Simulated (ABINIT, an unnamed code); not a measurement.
# Rb (Im-3m): electron-phonon coupling, part 2 of 6

Aim: phonons of metallic Rb (Im-3m) and how strongly they couple to the electrons.

ABINIT 10.8.3; DFT PBE, scalar-relativistic, plane waves, PseudoDojo norm-conserving pseudopotentials.

So far. Step 2 (Relaxing the cell and atoms): The volume changes by +0.8 % from the cell with which this run began. Step 3 (Ground state): The cell stands at -0.23 GPa: the relaxation ran with a smoothed and higher cutoff, and the difference is a stress of the finite basis. The relaxed cell has a = 5.677 Å (conventional setting).

The database entry behind the starting cell lists a temperature near 78 K, so it need not match the best structure at ambient conditions.

### 4. Zone-centre response

At q = 0 one unit cell holds all displacements. The response is solved for single atoms along the cell's directions, and symmetry skips those that follow from others. The crystal is treated as a metal, which screens a static field, so no field response is asked.

Input file dfpt_gamma.abi:

```

# common to the responses
getwfk_filepath "gso_WFK"
kptopt 2
nqpt 1
qpt 0.0 0.0 0.0
asr 0
chneut 0

# displacements
rfphon 1
rfatpol 1 1
rfdir 1 1 1
tolvrs 1.0d-10
prtwf 0
prtpot 1

# basis, mesh and filling
ecut 20.0
ngkpt 8 8 8
nshiftk 1
shiftk 0.0 0.0 0.0
istwfk *1
occopt 7
tsmear 0.01
nband 10
nstep 100
diemac 1000000.0
prtebands 0
prtgsr 0

# cell and atoms
acell 3*1.0 Angstrom
rprim 
    -2.838308012 2.838308012 2.838308012
    2.838308012 -2.838308012 2.838308012
    2.838308012 2.838308012 -2.838308012
ntypat 1
znucl 37
natom 1
typat 1
xred 
    0.0 0.0 0.0
pp_dirpath "./pseudo"
pseudos "Rb.upf"
```

Command:

```console
> OMP_NUM_THREADS=1 mpirun -n 4 abinit dfpt_gamma.abi > dfpt_gamma.log
```

Numbers of over 12 decimals in the logs are rounded to 6 here.

dfpt_gamma.abo, the main output file:

```text
[banners, grids, parts of the stress and lines that vanish by symmetry left out]
- input  file    -> dfpt_gamma.abi
- output file    -> dfpt_gamma.abo
- root for input  files -> dfpt_gammai
- root for output files -> dfpt_gammao

 Symmetries : space group Im -3 m (#229); Bravais cI (body-center cubic)
================================================================================
 Values of the parameters that define the memory need of the present run (RF).
     intxc =       0      iscf =       7    lmnmax =       7     lnmax =       7
     mgfft =      40  mpssoang =       4    mqgrid =    3001     natom =       1
  nloc_mem =       1    nspden =       1   nspinor =       1    nsppol =       1
      nsym =      48    n1xccc =    2501    ntypat =       1    occopt =       7
   xclevel =       2
-    mband =          10        mffmem =           1         mkmem =          65
-   mkqmem =          65        mk1mem =          65           mpw =        2659
      nfft =       64000          nkpt =         260
- my_mband =          10
================================================================================
================================================================================

--------------------------------------------------------------------------------
------------- Echo of variables that govern the present computation ------------
--------------------------------------------------------------------------------
-
- outvars: echo of selected default values
-   iomode0 =  0 , fftalg0 =312 , wfoptalg0 =  0
-
- outvars: echo of global parameters not present in the input file
-  max_nthreads =    1
-
 -outvars: echo values of preprocessed input variables --------
            acell      1.8897261259E+00  1.8897261259E+00  1.8897261259E+00 Bohr
              amu      8.54678000E+01
              asr           0
           chneut           0
             ecut      2.00000000E+01 Hartree
-          fftalg         312
           istwfk        1    0    0    0    1    0    0    0    0    0
                         0    0    0    0    0    0    0    0    0    0
                         0    0    0    0    0    0    0    0    0    1
                         0    0    0    1    0    0    0    0    0    0
                         0    0    0    0    0    0    0    0    0    0
                       outvar_i_n : Printing only first  50 k-points.
              ixc     -101130
              kpt      0.00000000E+00  0.00000000E+00  0.00000000E+00
                       1.25000000E-01  0.00000000E+00  0.00000000E+00
                       2.50000000E-01  0.00000000E+00  0.00000000E+00
                       3.75000000E-01  0.00000000E+00  0.00000000E+00
                       [...]
                       outvar_i_n : Printing only first  50 k-points.
           kptopt           2
         kptrlatt        8    0    0      0    8    0      0    0    8
          kptrlen      7.43205654E+01
P           mkmem          65
P          mkqmem          65
P          mk1mem          65
            natom           1
            nband          10
           nbdbuf           2
            ngfft          40      40      40
             nkpt         260
             nqpt           1
            nstep         100
             nsym          48
           ntypat           1
              occ      2.000000  2.000000  2.000000  2.000000  1.000000  0.000000
                       0.000000  0.000000  0.000000  0.000000
                       2.000000  2.000000  2.000000  2.000000  1.000000  0.000000
                       0.000000  0.000000  0.000000  0.000000
                       [...]
                       prtocc : prtvol=0, do not print more k-points.
           occopt           7
        optdriver           1
        prtebands           0
           prtgsr           0
           prtpot           1
            prtwf           0
           rfphon           1
            rprim     -2.8383080120E+00  2.8383080120E+00  2.8383080120E+00
                       2.8383080120E+00 -2.8383080120E+00  2.8383080120E+00
                       2.8383080120E+00  2.8383080120E+00 -2.8383080120E+00
          spgroup         229
           symrel      1  0  0   0  1  0   0  0  1      -1  0  0   0 -1  0   0  0 -1
                      -1 -1 -1   0  0  1   0  1  0       1  1  1   0  0 -1   0 -1  0
                       0  1  0   1  0  0  -1 -1 -1       0 -1  0  -1  0  0   1  1  1
                       0  0  1  -1 -1 -1   1  0  0       0  0 -1   1  1  1  -1  0  0
                       [...]
           tolvrs      1.00000000E-10
            typat      1
              wtk        0.00195    0.00391    0.00391    0.00391    0.00195    0.00391
                         0.00391    0.00391    0.00391    0.00391    0.00391    0.00391
                         0.00391    0.00391    0.00391    0.00391    0.00391    0.00391
                         0.00391    0.00391    0.00391    0.00391    0.00391    0.00391
                       [...]
                       outvars : Printing only first  50 k-points.
            znucl       37.00000

================================================================================

 chkinp: Checking input parameters for consistency.

================================================================================
== DATASET  1 ==================================================================
-   mpi_nproc: 4, omp_nthreads: 1 (-1 if OMP is not activated)

--- !DatasetInfo
iteration_state: {dtset: 1, }
dimensions: {natom: 1, nkpt: 260, mband: 10, nsppol: 1, nspinor: 1, nspden: 1, mpw: 2659, }
cutoff_energies: {ecut:  20.0, pawecutdg:  -1.0, }
electrons: {nelect:   9.00000000E+00, charge:   0.00000000E+00, occopt:   7.00000000E+00, tsmear:   1.00000000E-02, }
meta: {optdriver: 1, rfphon: 1, }
...

 mkfilename: getwfk from: gso_WFK

 Real(R)+Recip(G) space primitive vectors, cartesian coordinates (Bohr,Bohr^-1):
 R(1)= -5.3636248  5.3636248  5.3636248  G(1)=  0.0000000  0.0932205  0.0932205
 R(2)=  5.3636248 -5.3636248  5.3636248  G(2)=  0.0932205  0.0000000  0.0932205
 R(3)=  5.3636248  5.3636248 -5.3636248  G(3)=  0.0932205  0.0932205  0.0000000
 Unit cell volume ucvol=  6.1721314E+02 bohr^3
 Angles (23,13,12)=  1.09471221E+02  1.09471221E+02  1.09471221E+02 degrees
 setup1 : take into account q-point for computing boxcut.

 getcut: wavevector=  0.0000  0.0000  0.0000  ngfft=  40  40  40
         ecut(hartree)=     20.000   => boxcut(ratio)=   2.14009

--- Pseudopotential description ------------------------------------------------
- pspini: atom type   1  psp file is ./pseudo/Rb.upf

   3.05146072E+02                                ecore*ucvol(ha*bohr**3)
--------------------------------------------------------------------------------

 ==>  initialize data related to q vector <==

 The list of irreducible perturbations for this q vector is:
    1)    idir= 1    ipert=   1

================================================================================

 The perturbation idir=   2  ipert=   1 is
 symmetric of a previously calculated perturbation.
 So, its SCF calculation is not needed.

 The perturbation idir=   3  ipert=   1 is
 symmetric of a previously calculated perturbation.
 So, its SCF calculation is not needed.

--------------------------------------------------------------------------------
 Perturbation wavevector (in red.coord.)   0.000000  0.000000  0.000000
 Perturbation : displacement of atom   1   along direction   1
 Found     6 symmetries that leave the perturbation invariant.
 symkpt : the number of k-points, thanks to the symmetries,
 is reduced to    65 .

--------------------------------------------------------------------------------

--------------------------------------------------------------------------------

 dfpt_looppert : total number of electrons, from k and k+q
  fully or partially occupied states are    9.000000E+00 and    9.000000E+00.
 Initialisation of the first-order wave-functions :
  ireadwf=   0

--- !BeginCycle
iteration_state: {dtset: 1, }
solver: {iscf: 7, nstep: 100, nline: 4, wfoptalg: 0, }
tolerances: {tolvrs: 1.00E-10, }
...

     iter   2DEtotal(Ha)        deltaE(Ha) residm    vres2
-ETOT  1  0.957477     -1.587E+03 4.724E+00 1.267E+03
 ETOT  2  4.50848814178642E-02 -9.124E-01 1.656E-02 7.845E+01
 ETOT  3  2.39076884358269E-03 -4.269E-02 2.153E-04 3.571E+00
 ETOT  4  1.18506783195471E-04 -2.272E-03 2.305E-05 6.431E-01
 ETOT  5  3.17302586552159E-05 -8.678E-05 6.484E-06 6.050E-02
 ETOT  6  2.33399497062692E-05 -8.390E-06 8.454E-07 5.286E-04
 ETOT  7  2.32672121853739E-05 -7.274E-08 8.789E-09 1.585E-05
 ETOT  8  2.32659545815750E-05 -1.258E-09 2.100E-10 7.198E-07
 ETOT  9  2.32658006495967E-05 -1.539E-10 7.795E-12 4.185E-09
 ETOT 10  2.32657981484863E-05 -2.501E-12 5.238E-13 3.786E-11

 At SCF step   10       vres2   =  3.79E-11 < tolvrs=  1.00E-10 =>converged.
================================================================================

 ----iterations are completed or convergence reached----

 Mean square residual over all n,k,spin=   82.725E-16; max=  52.379E-14

 Thirteen components of 2nd-order total energy (hartree) are
 1,2,3: 0th-order hamiltonian combined with 1st-order wavefunctions
     kin0=   1.14032302E+03 eigvalue=   2.42563214E+02  local=  -6.35020067E+02
 4,5,6: 1st-order hamiltonian combined with 1st and 0th-order wfs
 loc psp =  -1.26163190E+03  Hartree=   4.47117149E+02     xc=  -1.31053486E+02
 note that "loc psp" includes a xc core correction that could be resolved
 7,8,9: eventually, occupation + non-local contributions
    edocc=   1.06605982E+02     enl0=   4.17909216E+02   enl1=  -1.91525816E+03
 1-9 gives the relaxation energy (to be shifted if some occ is /=2.0)
   erelax=  -1.58844503E+03
 10,11,12 Non-relaxation  contributions : frozen-wavefunctions and Ewald
 fr.local=   6.62136494E+02 fr.nonlo=   9.57628992E+02  Ewald=   0.00000000E+00
 13,14 Frozen wf xc core corrections (1) and (2)
 frxc 1  =  -2.33349452E+02  frxc 2 =   2.02029021E+02
 Resulting in :
 2DEtotal=    0.2326579792E-04 Ha. Also 2DEtotal=    0.633094613552E-03 eV
    (2DErelax=   -1.5884450319E+03 Ha. 2DEnonrelax=    1.5884450551E+03 Ha)
    (  non-var. 2DEtotal :    2.4093189808E-05 Ha)

================================================================================

 ---- first-order wavefunction calculations are completed ----

 ==> Compute Derivative Database <==

  2nd-order matrix (non-cartesian coordinates, masses not included,
   asr not included )
     j1       j2             matrix element
  dir pert dir pert     real part     imaginary part

   1    1   1    1         0.0000240833         0.0000000000
   1    1   2    1        -0.0000080278         0.0000000000
   1    1   3    1        -0.0000080278         0.0000000000
   1    1   2    3         0.0000000000         0.0000000000
   1    1   3    3         0.0000000000         0.0000000000

   2    1   1    1        -0.0000080278         0.0000000000
   2    1   2    1         0.0000240833         0.0000000000
   2    1   3    1        -0.0000080278         0.0000000000
   2    1   1    3         0.0000000000         0.0000000000
   2    1   3    3         0.0000000000         0.0000000000

   3    1   1    1        -0.0000080278         0.0000000000
   3    1   2    1        -0.0000080278         0.0000000000
   3    1   3    1         0.0000240833         0.0000000000
   3    1   1    3         0.0000000000         0.0000000000
   3    1   2    3         0.0000000000         0.0000000000

   1    3   2    1         0.0000000000         0.0000000000
   1    3   3    1         0.0000000000         0.0000000000

   2    3   1    1         0.0000000000         0.0000000000
   2    3   3    1         0.0000000000         0.0000000000

   3    3   1    1         0.0000000000         0.0000000000
   3    3   2    1         0.0000000000         0.0000000000

  Dynamical matrix, in cartesian coordinates,
   if specified in the inputs, asr has been imposed
     j1       j2             matrix element
  dir pert dir pert     real part    imaginary part

   1    1   1    1         0.0000002790         0.0000000000
   1    1   2    1        -0.0000000000         0.0000000000
   1    1   3    1        -0.0000000000         0.0000000000

   2    1   1    1        -0.0000000000         0.0000000000
   2    1   2    1         0.0000002790         0.0000000000
   2    1   3    1        -0.0000000000         0.0000000000

   3    1   1    1        -0.0000000000         0.0000000000
   3    1   2    1        -0.0000000000         0.0000000000
   3    1   3    1         0.0000002790         0.0000000000

  Phonon wavevector (reduced coordinates) :  0.00000  0.00000  0.00000
 Phonon energies in Hartree :
   1.338313E-06  1.338313E-06  1.338314E-06
 Phonon frequencies in cm-1    :
-  2.937257E-01  2.937258E-01  2.937260E-01

== END DATASET(S) ==============================================================
================================================================================

 -outvars: echo values of variables after computation
            acell      1.8897261259E+00  1.8897261259E+00  1.8897261259E+00 Bohr
           etotal      2.3265798148E-05
            fcart      0.0000000000E+00  0.0000000000E+00  0.0000000000E+00
           strten      0.0000000000E+00  0.0000000000E+00  0.0000000000E+00
================================================================================
```

With one atom there are acoustic modes alone, which should vanish; they come out at 0.29 cm⁻¹ in size, the error that the sum rule removes later.

### 5. Linear response on the mesh

Linear response treats each wavevector of the 4×4×4 mesh in the unit cell; the first-order potentials are kept for the electron-phonon matrix elements.

Input file dfpt_q.abi:

```
ndtset 7

# wavevectors
qpt1 0.25 0.0 0.0
qpt2 0.5 0.0 0.0
qpt3 0.25 0.25 0.0
qpt4 0.25 0.25 0.25
qpt5 -0.25 0.25 0.25
qpt6 0.5 0.5 0.25
qpt7 0.5 0.5 0.5

# displacements
getwfk_filepath "gso_WFK"
getwfq_filepath "gso_WFK"
kptopt 3
nqpt 1
rfphon 1
rfatpol 1 1
rfdir 1 1 1
tolvrs 1.0d-10
prtwf 0
prtpot 1

# basis, mesh and filling
ecut 20.0
ngkpt 8 8 8
nshiftk 1
shiftk 0.0 0.0 0.0
istwfk *1
occopt 7
tsmear 0.01
nband 10
nstep 100
diemac 1000000.0
prtebands 0
prtgsr 0

# cell and atoms
acell 3*1.0 Angstrom
rprim 
    -2.838308012 2.838308012 2.838308012
    2.838308012 -2.838308012 2.838308012
    2.838308012 2.838308012 -2.838308012
ntypat 1
znucl 37
natom 1
typat 1
xred 
    0.0 0.0 0.0
pp_dirpath "./pseudo"
pseudos "Rb.upf"
```

Command:

```console
> OMP_NUM_THREADS=1 mpirun -n 4 abinit dfpt_q.abi > dfpt_q.log
```

dfpt_q.abo, the main output file:

```text
[banners, grids, parts of the stress and lines that vanish by symmetry left out]
- input  file    -> dfpt_q.abi
- output file    -> dfpt_q.abo
- root for input  files -> dfpt_qi
[...]
DATASET    1 : space group Im -3 m (#229); Bravais cI (body-center cubic)
[...]
nfft =       64000          nkpt =         512
[...]
DATASET    2 : space group Im -3 m (#229); Bravais cI (body-center cubic)
[...]
nfft =       64000          nkpt =         512
[...]
DATASET    3 : space group Im -3 m (#229); Bravais cI (body-center cubic)
[...]
nfft =       64000          nkpt =         512
[...]
DATASET    4 : space group Im -3 m (#229); Bravais cI (body-center cubic)
[...]
nfft =       64000          nkpt =         512
[...]
DATASET    5 : space group Im -3 m (#229); Bravais cI (body-center cubic)
[...]
nfft =       64000          nkpt =         512
[...]
DATASET    6 : space group Im -3 m (#229); Bravais cI (body-center cubic)
[...]
nfft =       64000          nkpt =         512
[...]
DATASET    7 : space group Im -3 m (#229); Bravais cI (body-center cubic)
[...]
nfft =       64000          nkpt =         512
[...]
== DATASET  1 ==================================================================
[...]
cutoff_energies: {ecut:  20.0, pawecutdg:  -1.0, }
[...]
Perturbation : displacement of atom   1   along direction   1
[...]
-ETOT  1   1.683870     -1.678E+03 4.736E+00 1.699E+04
 ETOT  2  0.462401     -1.221E+00 5.074E-02 5.583E+03
 ETOT  3  0.271117     -1.913E-01 5.418E-04 7.287E+02
 ETOT  4  0.251289     -1.983E-02 9.254E-05 2.065E+02
 ETOT  5  0.244269     -7.021E-03 2.105E-05 1.365E+00
[...]
At SCF step   16       vres2   =  4.32E-11 < tolvrs=  1.00E-10 =>converged.
[...]
Perturbation : displacement of atom   1   along direction   2
[...]
-ETOT  1   1.012580     -1.591E+03 4.727E+00 1.322E+03
[...]
At SCF step   13       vres2   =  5.64E-11 < tolvrs=  1.00E-10 =>converged.
[...]
Phonon wavevector (reduced coordinates) :  0.25000  0.00000  0.00000
 Phonon energies in Hartree :
[...]
Phonon frequencies in cm-1    :
-  6.595137E+00  2.104233E+01  3.302869E+01
[...]
== DATASET  2 ==================================================================
[...]
cutoff_energies: {ecut:  20.0, pawecutdg:  -1.0, }
[...]
Perturbation : displacement of atom   1   along direction   1
[...]
-ETOT  1   1.506766     -1.674E+03 4.727E+00 1.785E+03
[...]
At SCF step   13       vres2   =  5.79E-11 < tolvrs=  1.00E-10 =>converged.
[...]
Perturbation : displacement of atom   1   along direction   2
[...]
-ETOT  1   1.071634     -1.595E+03 4.729E+00 1.286E+03
[...]
At SCF step   13       vres2   =  5.67E-11 < tolvrs=  1.00E-10 =>converged.
[...]
Phonon wavevector (reduced coordinates) :  0.50000  0.00000  0.00000
 Phonon energies in Hartree :
[...]
Phonon frequencies in cm-1    :
-  9.065980E+00  2.990634E+01  4.725061E+01
[...]
== DATASET  3 ==================================================================
[...]
cutoff_energies: {ecut:  20.0, pawecutdg:  -1.0, }
[...]
Perturbation : displacement of atom   1   along direction   1
[...]
-ETOT  1   1.240556     -1.632E+03 4.734E+00 1.544E+03
[...]
Perturbation : displacement of atom   1   along direction   3
[...]
-ETOT  1   1.074895     -1.595E+03 4.731E+00 1.296E+03
[...]
Phonon wavevector (reduced coordinates) :  0.25000  0.25000  0.00000
 Phonon energies in Hartree :
[...]
Phonon frequencies in cm-1    :
-  1.802320E+01  3.296664E+01  4.326955E+01
[...]
== DATASET  4 ==================================================================
[...]
cutoff_energies: {ecut:  20.0, pawecutdg:  -1.0, }
[...]
Perturbation : displacement of atom   1   along direction   1
[...]
-ETOT  1   1.239238     -1.635E+03 4.729E+00 1.291E+03
[...]
Phonon wavevector (reduced coordinates) :  0.25000  0.25000  0.25000
 Phonon energies in Hartree :
[...]
Phonon frequencies in cm-1    :
-  3.522471E+01  3.522471E+01  3.522471E+01
[...]
== DATASET  5 ==================================================================
[...]
cutoff_energies: {ecut:  20.0, pawecutdg:  -1.0, }
[...]
Perturbation : displacement of atom   1   along direction   1
[...]
-ETOT  1   1.299542     -1.635E+03 4.735E+00 2.470E+03
[...]
Phonon wavevector (reduced coordinates) : -0.25000  0.25000  0.25000
 Phonon energies in Hartree :
[...]
Phonon frequencies in cm-1    :
-  3.038887E+01  3.038887E+01  3.323817E+01
[...]
== DATASET  6 ==================================================================
[...]
cutoff_energies: {ecut:  20.0, pawecutdg:  -1.0, }
[...]
Perturbation : displacement of atom   1   along direction   1
[...]
-ETOT  1   1.467583     -1.652E+03 4.731E+00 1.365E+03
[...]
Perturbation : displacement of atom   1   along direction   3
[...]
-ETOT  1   1.242805     -1.617E+03 4.734E+00 1.305E+03
[...]
At SCF step   14       vres2   =  5.33E-11 < tolvrs=  1.00E-10 =>converged.
[...]
Phonon wavevector (reduced coordinates) :  0.50000  0.50000  0.25000
 Phonon energies in Hartree :
[...]
Phonon frequencies in cm-1    :
-  3.054977E+01  3.761979E+01  4.548068E+01
[...]
== DATASET  7 ==================================================================
[...]
cutoff_energies: {ecut:  20.0, pawecutdg:  -1.0, }
[...]
Perturbation : displacement of atom   1   along direction   1
[...]
-ETOT  1   1.516042     -1.634E+03 4.733E+00 1.276E+03
[...]
ETOT 10  0.543181     -4.616E-11 1.226E-12 2.095E-09
 ETOT 11  0.543181     -2.137E-11 3.040E-14 8.641E-11
 At SCF step   11       vres2   =  8.64E-11 < tolvrs=  1.00E-10 =>converged.
[...]
Phonon wavevector (reduced coordinates) :  0.50000  0.50000  0.50000
 Phonon energies in Hartree :
[...]
Phonon frequencies in cm-1    :
-  4.411190E+01  4.411190E+01  4.411190E+01
[...]
fcart7     0.0000000000E+00  0.0000000000E+00  0.0000000000E+00
       
================================================================================
```

Read from the output:

```
lowest mode on the q mesh (acoustic ones at the zone centre apart) : 6.6 cm⁻¹
```

Frequencies (cm⁻¹) before the sum rule at the irreducible wavevectors but Γ, which is solved apart; negative means imaginary. Frequencies by wavevector:

| q (fractions) | star | mode 1 | mode 2 | mode 3 |
| --- | --- | --- | --- | --- |
| 0.25 0 0 | 12 | 6.6 | 21.04 | 33.03 |
| 0.5 0 0 | 6 | 9.07 | 29.91 | 47.25 |
| 0.25 0.25 0 | 24 | 18.02 | 32.97 | 43.27 |
| 0.25 0.25 0.25 | 2 | 35.22 | 35.22 | 35.22 |
| -0.25 0.25 0.25 | 6 | 30.39 | 30.39 | 33.24 |
| 0.5 0.5 0.25 | 12 | 30.55 | 37.62 | 45.48 |
| 0.5 0.5 0.5 | 1 | 44.11 | 44.11 | 44.11 |

[end of part 2 of 6]

[Host names and launcher messages were left out of these logs when they were recorded.]

[Logs are printed without paths, hosts, clocks, repeated set-up lines and the standing remarks that a program may print on its own settings, such as how far it seeks lower states.]

[Hosts, paths, dates, database ids (printed as entryN), source tags and the programs' standing remarks are cut or masked in the printed files.]
